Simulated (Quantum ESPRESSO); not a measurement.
# Simulated XPS, UPS and emission spectra of TiCo, part 8 of 15

Aim: the valence spectrum of TiCo from He I to hard X-rays, and which orbitals make each feature.

Quantum ESPRESSO 7.5; DFT, PBEsol, plane waves, ultrasoft GBRV pseudopotentials, scalar-relativistic (the session's first sound run).

So far. Step 5 (The base run: bands): Of the bands kept, 5 cross the Fermi level on this path, both spins counted. Step 6 (With LDA: self-consistent run): The run ends at a pressure of -15.46 GPa.

### 9. With LDA: bands

Level of this step: DFT, LDA, plane waves, ultrasoft GBRV pseudopotentials, scalar-relativistic (Quantum ESPRESSO).

The bands are solved at chosen points on the fixed potential.

bands.in

```
&control
  calculation = 'bands'
  prefix = 'pes'
  outdir = './tmp'
  pseudo_dir = './pp'
  verbosity = 'high'
/
&system
  ibrav = 0
  nat = 2
  ntyp = 2
  ecutwfc = 40.0
  ecutrho = 200.0
  occupations = 'smearing'
  nbnd = 24
  smearing = 'fd'
  degauss = 0.00367
  nspin = 2
  starting_magnetization(1) = 0.118
  starting_magnetization(2) = 0.083
/
&electrons
  conv_thr = 1.2e-08
  mixing_beta = 0.3
  electron_maxstep = 120
  diago_full_acc = .true.
/
ATOMIC_SPECIES
Co 58.9332 co_lda_v1.2.uspp.F.UPF
Ti 47.8670 ti_lda_v1.4.uspp.F.UPF
CELL_PARAMETERS angstrom
 2.986110990 0.000000000 0.000000000
 0.000000000 2.986110990 0.000000000
 0.000000000 0.000000000 2.986110990
ATOMIC_POSITIONS crystal
Co 0.500000000 0.500000000 0.500000000
Ti 0.000000000 0.000000000 0.000000000
K_POINTS crystal
92
 0.00000000 0.00000000 0.00000000 1
 0.00000000 0.03333333 0.00000000 1
 0.00000000 0.06666667 0.00000000 1
 0.00000000 0.10000000 0.00000000 1
 0.00000000 0.13333333 0.00000000 1
 0.00000000 0.16666667 0.00000000 1
 ! [... 84 more points ...]
 0.50000000 0.50000000 0.03333333 1
 0.50000000 0.50000000 0.00000000 1
```

Run with:

```
$ OMP_NUM_THREADS=1 mpirun -n 4 pw.x -nk 4 -in bands.in > bands.out
```

Output:

```text
[banner, memory and clock lines left out]
Program PWSCF v.7.5 starts

          URL

     Atomic positions and unit cell read from directory:
     ./tmp/pes.save/

     Message from routine setup:
     using ibrav=0 with symmetry is DISCOURAGED, use correct ibrav instead

     G-vector sticks info

     bravais-lattice index     =            0
     lattice parameter (alat)  =       5.6429  a.u.
     unit-cell volume          =     179.6861 (a.u.)^3
     number of atoms/cell      =            2
     number of atomic types    =            2
     number of electrons       =        29.00
     number of Kohn-Sham states=           24
     kinetic-energy cutoff     =      40.0000  Ry
     charge density cutoff     =     200.0000  Ry
     Exchange-correlation=  SLA  PZ   NOGX NOGC
                           (   1   1   0   0   0   0   0)

     celldm(1)=   5.642932  celldm(2)=   0.000000  celldm(3)=   0.000000
     celldm(4)=   0.000000  celldm(5)=   0.000000  celldm(6)=   0.000000

     crystal axes: (cart. coord. in units of alat)
               a(1) = (   1.000000   0.000000   0.000000 )
               a(2) = (   0.000000   1.000000   0.000000 )
               a(3) = (   0.000000   0.000000   1.000000 )

     reciprocal axes: (cart. coord. in units 2 pi/alat)
               b(1) = (  1.000000  0.000000  0.000000 )
               b(2) = (  0.000000  1.000000  0.000000 )
               b(3) = (  0.000000  0.000000  1.000000 )

     PseudoPot. # 1 for Co read from file:
     ./pp/co_lda_v1.2.uspp.F.UPF
     Pseudo is Ultrasoft + core correction, Zval = 17.0
     Generated by new atomic code, or converted to UPF format
     Using radial grid of  863 points,  6 beta functions with:
                l(1) =   0
                l(2) =   0
                l(3) =   1
                l(4) =   1
                l(5) =   2
                l(6) =   2
     Q(r) pseudized with  8 coefficients,  rinner =    1.200   1.200   1.200
                                                       1.200   1.200

     PseudoPot. # 2 for Ti read from file:
     ./pp/ti_lda_v1.4.uspp.F.UPF
     Pseudo is Ultrasoft + core correction, Zval = 12.0
     Generated by new atomic code, or converted to UPF format
     Using radial grid of  851 points,  6 beta functions with:
                l(1) =   0
                l(2) =   0
                l(3) =   1
                l(4) =   1
                l(5) =   2
                l(6) =   2
     Q(r) pseudized with  6 coefficients,  rinner =    1.000   1.000   1.000
                                                       1.000   1.000

     atomic species   valence    mass     pseudopotential
     Co               17.00    58.93320     Co( 1.00)
     Ti               12.00    47.86700     Ti( 1.00)

     Starting magnetic structure
     atomic species   magnetization
     Co              0.118
     Ti              0.083

     48 Sym. Ops., with inversion, found

                                    s                        frac. trans.

      isym =  1     identity

 cryst.   s( 1) = (     1          0          0      )
                  (     0          1          0      )
                  (     0          0          1      )

 cart.    s( 1) = (  1.0000000  0.0000000  0.0000000 )
                  (  0.0000000  1.0000000  0.0000000 )
                  (  0.0000000  0.0000000  1.0000000 )

      isym =  2     180 deg rotation - cart. axis [0,0,1]

 cryst.   s( 2) = (    -1          0          0      )
                  (     0         -1          0      )
                  (     0          0          1      )

 cart.    s( 2) = ( -1.0000000  0.0000000  0.0000000 )
                  (  0.0000000 -1.0000000  0.0000000 )
                  (  0.0000000  0.0000000  1.0000000 )

      isym =  3     180 deg rotation - cart. axis [0,1,0]

 cryst.   s( 3) = (    -1          0          0      )
                  (     0          1          0      )
                  (     0          0         -1      )

 cart.    s( 3) = ( -1.0000000  0.0000000  0.0000000 )
                  (  0.0000000  1.0000000  0.0000000 )
                  (  0.0000000  0.0000000 -1.0000000 )

      isym =  4     180 deg rotation - cart. axis [1,0,0]

 cryst.   s( 4) = (     1          0          0      )
                  (     0         -1          0      )
                  (     0          0         -1      )

 cart.    s( 4) = (  1.0000000  0.0000000  0.0000000 )
                  (  0.0000000 -1.0000000  0.0000000 )
                  (  0.0000000  0.0000000 -1.0000000 )

      isym =  5     180 deg rotation - cart. axis [1,1,0]

 cryst.   s( 5) = (     0          1          0      )
[...]
cart.    s( 5) = (  0.0000000  1.0000000  0.0000000 )
[...]
isym =  6     180 deg rotation - cart. axis [1,-1,0]

 cryst.   s( 6) = (     0         -1          0      )
[...]
cart.    s( 6) = (  0.0000000 -1.0000000  0.0000000 )
[...]
isym =  7      90 deg rotation - cart. axis [0,0,-1]

 cryst.   s( 7) = (     0         -1          0      )
[...]
cart.    s( 7) = (  0.0000000  1.0000000  0.0000000 )
[...]
isym =  8      90 deg rotation - cart. axis [0,0,1]

 cryst.   s( 8) = (     0          1          0      )
[...]
cart.    s( 8) = (  0.0000000 -1.0000000  0.0000000 )
[...]
isym =  9     180 deg rotation - cart. axis [1,0,1]

 cryst.   s( 9) = (     0          0          1      )
[...]
cart.    s( 9) = (  0.0000000  0.0000000  1.0000000 )
[...]
isym = 10     180 deg rotation - cart. axis [-1,0,1]

 cryst.   s(10) = (     0          0         -1      )
[...]
cart.    s(10) = (  0.0000000  0.0000000 -1.0000000 )
[...]
isym = 11      90 deg rotation - cart. axis [0,1,0]

 cryst.   s(11) = (     0          0         -1      )
[...]
cart.    s(11) = (  0.0000000  0.0000000  1.0000000 )
[...]
isym = 12      90 deg rotation - cart. axis [0,-1,0]

 cryst.   s(12) = (     0          0          1      )
[...]
cart.    s(12) = (  0.0000000  0.0000000 -1.0000000 )
[...]
isym = 13     180 deg rotation - cart. axis [0,1,1]

 cryst.   s(13) = (    -1          0          0      )
[...]
cart.    s(13) = ( -1.0000000  0.0000000  0.0000000 )
[...]
isym = 14     180 deg rotation - cart. axis [0,1,-1]

 cryst.   s(14) = (    -1          0          0      )
[...]
cart.    s(14) = ( -1.0000000  0.0000000  0.0000000 )
[...]
k(    6) = (   0.0000000   0.1666667   0.0000000), wk =   0.0108696
        k(    7) = (   0.0000000   0.2000000   0.0000000), wk =   0.0108696
        k(    8) = (   0.0000000   0.2333333   0.0000000), wk =   0.0108696
        k(    9) = (   0.0000000   0.2666667   0.0000000), wk =   0.0108696
        k(   10) = (   0.0000000   0.3000000   0.0000000), wk =   0.0108696
        k(   11) = (   0.0000000   0.3333333   0.0000000), wk =   0.0108696
        k(   12) = (   0.0000000   0.3666667   0.0000000), wk =   0.0108696
        k(   13) = (   0.0000000   0.4000000   0.0000000), wk =   0.0108696
        k(   14) = (   0.0000000   0.4333333   0.0000000), wk =   0.0108696
        k(   15) = (   0.0000000   0.4666667   0.0000000), wk =   0.0108696
        k(   16) = (   0.0000000   0.5000000   0.0000000), wk =   0.0108696
[...]
cryst. coord.
[...]
k(   85) = (   0.5000000   0.5000000   0.2333333), wk =   0.0108696
        k(   86) = (   0.5000000   0.5000000   0.2000000), wk =   0.0108696
        k(   87) = (   0.5000000   0.5000000   0.1666667), wk =   0.0108696
        k(   88) = (   0.5000000   0.5000000   0.1333333), wk =   0.0108696
        k(   89) = (   0.5000000   0.5000000   0.1000000), wk =   0.0108696
        k(   90) = (   0.5000000   0.5000000   0.0666667), wk =   0.0108696
        k(   91) = (   0.5000000   0.5000000   0.0333333), wk =   0.0108696
        k(   92) = (   0.5000000   0.5000000   0.0000000), wk =   0.0108696

     Dense  grid:     8601 G-vectors     FFT dimensions: (  25,  25,  25)

     Smooth grid:     6187 G-vectors     FFT dimensions: (  24,  24,  24)

     Dynamical RAM for                 wfc:       0.28 MB

     Dynamical RAM for     wfc (w. buffer):       0.28 MB

     Dynamical RAM for           str. fact:       0.26 MB

     Dynamical RAM for           local pot:       0.00 MB

     Dynamical RAM for          nlocal pot:       0.42 MB

     Dynamical RAM for                qrad:       2.27 MB

     Dynamical RAM for          rho,v,vnew:       1.50 MB

     Dynamical RAM for           G-vectors:       0.54 MB

     Dynamical RAM for          h,s,v(r/c):       0.11 MB

     Dynamical RAM for          <psi|beta>:       0.01 MB

     Dynamical RAM for                 psi:       0.56 MB

     Dynamical RAM for                hpsi:       0.56 MB

     Dynamical RAM for                spsi:       0.56 MB

     Dynamical RAM for      wfcinit/wfcrot:       0.58 MB

     Dynamical RAM for           addusdens:       6.36 MB

     Check: negative core charge=   -0.000039
     Generating pointlists ...
     new r_m :   0.3572 (alat units)  2.0159 (a.u.) for type    1
     new r_m :   0.3572 (alat units)  2.0159 (a.u.) for type    2

     The potential is recalculated from file :
     ./tmp/pes.save/charge-density

     negative rho (up, down):  7.873E-04 7.874E-04
     Starting wfcs are   23 randomized atomic wfcs +    1 random wfcs

     Band Structure Calculation
     Davidson diagonalization with overlap

     Computing kpt #:     1  of    46 on this pool

     Computing kpt #:     2  of    46 on this pool

     Computing kpt #:     3  of    46 on this pool

     Computing kpt #:     4  of    46 on this pool

     Computing kpt #:     5  of    46 on this pool

     Computing kpt #:     6  of    46 on this pool

     Computing kpt #:     7  of    46 on this pool

     Computing kpt #:     8  of    46 on this pool

     Computing kpt #:     9  of    46 on this pool

     Computing kpt #:    10  of    46 on this pool

     Computing kpt #:    11  of    46 on this pool

     Computing kpt #:    12  of    46 on this pool

     Computing kpt #:    13  of    46 on this pool

     Computing kpt #:    14  of    46 on this pool

     Computing kpt #:    15  of    46 on this pool

     Computing kpt #:    16  of    46 on this pool

[...]
Computing kpt #:    39  of    46 on this pool

     Computing kpt #:    40  of    46 on this pool

     Computing kpt #:    41  of    46 on this pool

     Computing kpt #:    42  of    46 on this pool

     Computing kpt #:    43  of    46 on this pool

     Computing kpt #:    44  of    46 on this pool

     Computing kpt #:    45  of    46 on this pool

     Computing kpt #:    46  of    46 on this pool

     ethr =  4.14E-11,  avg # of iterations = 16.3

     End of band structure calculation

 ------ SPIN UP ------------

          k = 0.0000 0.0000 0.0000 (   751 PWs)   bands (ev):

   -78.0177 -41.7163 -41.7163 -41.7163 -40.3967 -16.8041 -16.8041 -16.8041
     8.5333  12.4150  12.4150  14.7280  14.7280  14.7280  16.9482  16.9482
    18.9004  18.9004  18.9004  25.0916  25.0916  25.0916  31.7334  31.7334

          k = 0.0000 0.0333 0.0000 (   747 PWs)   bands (ev):

   -78.0177 -41.7168 -41.7163 -41.7163 -40.3962 -16.8075 -16.8038 -16.8038
     8.5555  12.4250  12.4254  14.7264  14.7264  14.7321  16.9367  16.9528
    18.8682  18.8682  18.8953  24.9777  25.1457  25.1457  31.7226  31.8101

          k = 0.0000 0.0667 0.0000 (   747 PWs)   bands (ev):

   -78.0176 -41.7181 -41.7162 -41.7162 -40.3945 -16.8178 -16.8031 -16.8031
     8.6219  12.4547  12.4561  14.7219  14.7219  14.7443  16.9024  16.9662
    18.7753  18.7753  18.8801  24.6605  25.3038  25.3038  31.6903  32.0070

          k = 0.0000 0.1000 0.0000 (   759 PWs)   bands (ev):

   -78.0176 -41.7202 -41.7161 -41.7161 -40.3919 -16.8343 -16.8020 -16.8020
     8.7317  12.5038  12.5053  14.7149  14.7149  14.7643  16.8456  16.9865
    18.6320  18.6320  18.8553  24.1964  25.5562  25.5562  31.6371  32.2484

          k = 0.0000 0.1333 0.0000 (   759 PWs)   bands (ev):

   -78.0175 -41.7231 -41.7160 -41.7160 -40.3883 -16.8564 -16.8005 -16.8005
     8.8835  12.5700  12.5718  14.7059  14.7059  14.7915  16.7673  17.0109
    18.4514  18.4514  18.8216  23.6447  25.8895  25.8895  31.5637  32.4642

          k = 0.0000 0.1667 0.0000 (   759 PWs)   bands (ev):

   -78.0173 -41.7265 -41.7158 -41.7158 -40.3840 -16.8829 -16.7986 -16.7986
[...]
k = 0.0000 0.2000 0.0000 (   771 PWs)   bands (ev):

[...]
k = 0.0000 0.2333 0.0000 (   767 PWs)   bands (ev):

[...]
k = 0.0000 0.2667 0.0000 (   767 PWs)   bands (ev):

[...]
k = 0.0000 0.3000 0.0000 (   775 PWs)   bands (ev):

[...]
k = 0.0000 0.3333 0.0000 (   784 PWs)   bands (ev):

[...]
k = 0.0000 0.3667 0.0000 (   784 PWs)   bands (ev):

[...]
k = 0.0000 0.4000 0.0000 (   776 PWs)   bands (ev):

[...]
k = 0.0000 0.4333 0.0000 (   780 PWs)   bands (ev):

[...]
k = 0.0000 0.4667 0.0000 (   780 PWs)   bands (ev):

[...]
k = 0.0000 0.5000 0.0000 (   804 PWs)   bands (ev):

[...]
k = 0.0333 0.0333 0.0333 (   748 PWs)   bands (ev):

[...]
k = 0.0667 0.0667 0.0667 (   757 PWs)   bands (ev):

[...]
k = 0.1000 0.1000 0.1000 (   766 PWs)   bands (ev):

[...]
k = 0.1333 0.1333 0.1333 (   772 PWs)   bands (ev):

[...]
k = 0.1667 0.1667 0.1667 (   772 PWs)   bands (ev):

[...]
17.3840  18.1454  18.1454  24.4662  24.4662  25.4911  33.6218  33.6218

          k = 0.2000 0.2000 0.2000 (   763 PWs)   bands (ev):

   -78.0161 -41.7304 -41.7232 -41.7232 -40.3555 -16.8999 -16.8867 -16.8867
    10.6580  13.3059  13.3059  14.2664  14.2664  14.5409  16.9248  16.9248
    17.5084  17.9176  17.9176  24.2934  24.2934  25.4940  32.9160  32.9160

          k = 0.2333 0.2333 0.2333 (   763 PWs)   bands (ev):

   -78.0156 -41.7319 -41.7252 -41.7252 -40.3464 -16.9228 -16.9107 -16.9107
    11.2924  13.5281  13.5281  14.1251  14.1251  14.1807  16.9209  16.9209
    17.7706  17.7706  17.8749  24.1440  24.1440  25.4469  31.9296  31.9296

          k = 0.2667 0.2667 0.2667 (   763 PWs)   bands (ev):

   -78.0152 -41.7328 -41.7273 -41.7273 -40.3380 -16.9447 -16.9350 -16.9350
[... further rows ...]
```

The job ended after 6.1 s (4 MPI ranks of Arm Neoverse V1, shared host; 24 s of CPU time).

The electronic bands at the labelled points (eV, zero at the Fermi level; # counts the bands kept):

| point | up #6 | up #7 | up #8 | up #9 | down #6 | down #7 | down #8 | down #9 |
| --- | --- | --- | --- | --- | --- | --- | --- | --- |
| Γ | -1.44 | 0.78 | 0.78 | 2.73 | -1.44 | 0.78 | 0.78 | 2.73 |
| 0.47 of the way | -1.26 | 0.25 | 0.88 | 1.65 | -1.26 | 0.25 | 0.88 | 1.65 |
| X | -1.01 | -0.80 | 0.11 | 0.63 | -1.01 | -0.80 | 0.11 | 0.63 |
| 0.53 of the way | -1.10 | -0.24 | 0.55 | 1.30 | -1.10 | -0.24 | 0.55 | 1.30 |
| M | -0.15 | 0.69 | 0.69 | 1.23 | -0.15 | 0.69 | 0.69 | 1.23 |
| 0.47 of the way | -1.43 | 0.44 | 0.68 | 0.87 | -1.43 | 0.44 | 0.68 | 0.87 |
| Γ | -1.44 | 0.78 | 0.78 | 2.73 | -1.44 | 0.78 | 0.78 | 2.73 |
| 0.47 of the way | -1.99 | 0.75 | 0.75 | 1.60 | -1.99 | 0.75 | 0.75 | 1.60 |
| R | -2.09 | -0.55 | -0.55 | 3.12 | -2.09 | -0.56 | -0.56 | 3.12 |
| 0.47 of the way | -1.43 | -0.28 | 0.28 | 1.40 | -1.43 | -0.28 | 0.28 | 1.40 |
| X | -1.01 | -0.80 | 0.11 | 0.63 | -1.01 | -0.80 | 0.11 | 0.63 |
| jump to R | -2.09 | -0.55 | -0.55 | 3.12 | -2.09 | -0.56 | -0.56 | 3.12 |
| 0.53 of the way | -0.89 | -0.57 | -0.18 | 1.83 | -0.89 | -0.57 | -0.18 | 1.83 |
| M | -0.15 | 0.69 | 0.69 | 1.23 | -0.15 | 0.69 | 0.69 | 1.23 |

Of the bands kept, 4 cross the Fermi level on this path, both spins counted.

(Continued in part 9 of 15.)

[Logs are printed without paths, hosts, clocks, repeated set-up lines and the standing remarks that a program may print on its own settings, such as how far it seeks lower states.]

[Hosts, paths, dates, database ids (printed as entryN), source tags and the programs' standing remarks are cut or masked in the printed files.]

[Maps of the electrostatic potential energy from the unnamed code leave out the sawtooth potential of an applied field or a dipole correction, so their vacuum need not be flat; work functions include it.]

[Peak lists hold at most the 14 tallest peaks of each spectrum; further lines can be left out.]
